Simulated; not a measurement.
## AlN (F-43m): ε0 across the axis, mean against strain, fitted and tested on a withheld row

System: AlN (F-43m), 1 N and 1 Al in the cell. From the study “AlN (F-43m): modes against uniaxial strain along [001]”.

Method: DFT PBE, scalar-relativistic, plane waves, PAW; PAW set soft_1. Settings shared by all rows: cutoff 420 eV. Only the zone centre was solved, so an instability at another wavevector cannot show here.

Stress is positive in compression; energies are extrapolated to zero smearing, and E0 is that at rest; the edges not held and the atoms are relaxed in each cell.

Results; the value marked ? is withheld:

| strain (%) | ε0 across the axis, mean |
| --- | --- |
| -4 | 8.5169 |
| -3 | 8.5371 |
| -2 | 8.5656 |
| -1 | 8.6025 |
| 0 | 8.6477 |
| 1 | 8.7009 |
| 2 | 8.7622 |
| 3 | ? |
| 4 | 8.9108 |

Q: Fit the rows given and predict the ε0 across the axis, mean at strain = 3 %.

**Law.** No simple law fixes how ε0 follows the strain; it is smooth while the state stays the same, so a cubic is fitted. In symbols, ε0 = c0 + c1 x + c2 x² + c3 x³, x in %.

**Fit.** Least squares on 8 rows gives c0 = 8.6475, c1 = 0.049158, c2 = 0.0041428 and c3 = 5.1302e-6.

| strain (%) | computed | fit | computed − fit |
| --- | --- | --- | --- |
| -4 | 8.5169 | 8.51682 | 0.00008 |
| -3 | 8.5371 | 8.53717 | -0.00007 |
| -2 | 8.5656 | 8.56571 | -0.00011 |
| -1 | 8.6025 | 8.60248 | 0.00002 |
| 0 | 8.6477 | 8.64750 | 0.00020 |
| 1 | 8.7009 | 8.70081 | 0.00009 |
| 2 | 8.7622 | 8.76243 | -0.00023 |
| 4 | 8.9108 | 8.91075 | 0.00005 |

At zero strain ε0 changes by 0.568 % for each percent of strain.

**Prediction.** At strain = 3 % the law predicts 8.83240. The computed value is 8.8319, 0.00050 below the prediction (under 0.1 % of it). The row lies between fitted rows, so this is an interpolation. The miss is 3.9 times the rms residual of the fit, 0.00013.

Measured cost of this study's runs, whether or not they are used above (PBE, AlN, 2 atoms, cutoff 420 eV), all on 4 threads of Arm Neoverse V2, shared host:

| run | k-mesh | runs | wall time |
| --- | --- | --- | --- |
| cell relaxation | 10×10×10 | 1 | 2.1 s |
| cell relaxation | 12×12×12 | 9 | 0.98 to 4.4 s each |
| DFPT phonons | 12×12×12 | 9 | 4.7 to 27 s each |

[Hosts, paths, dates, database ids (printed as entryN), source tags and the programs' standing remarks are cut or masked in the printed files.]
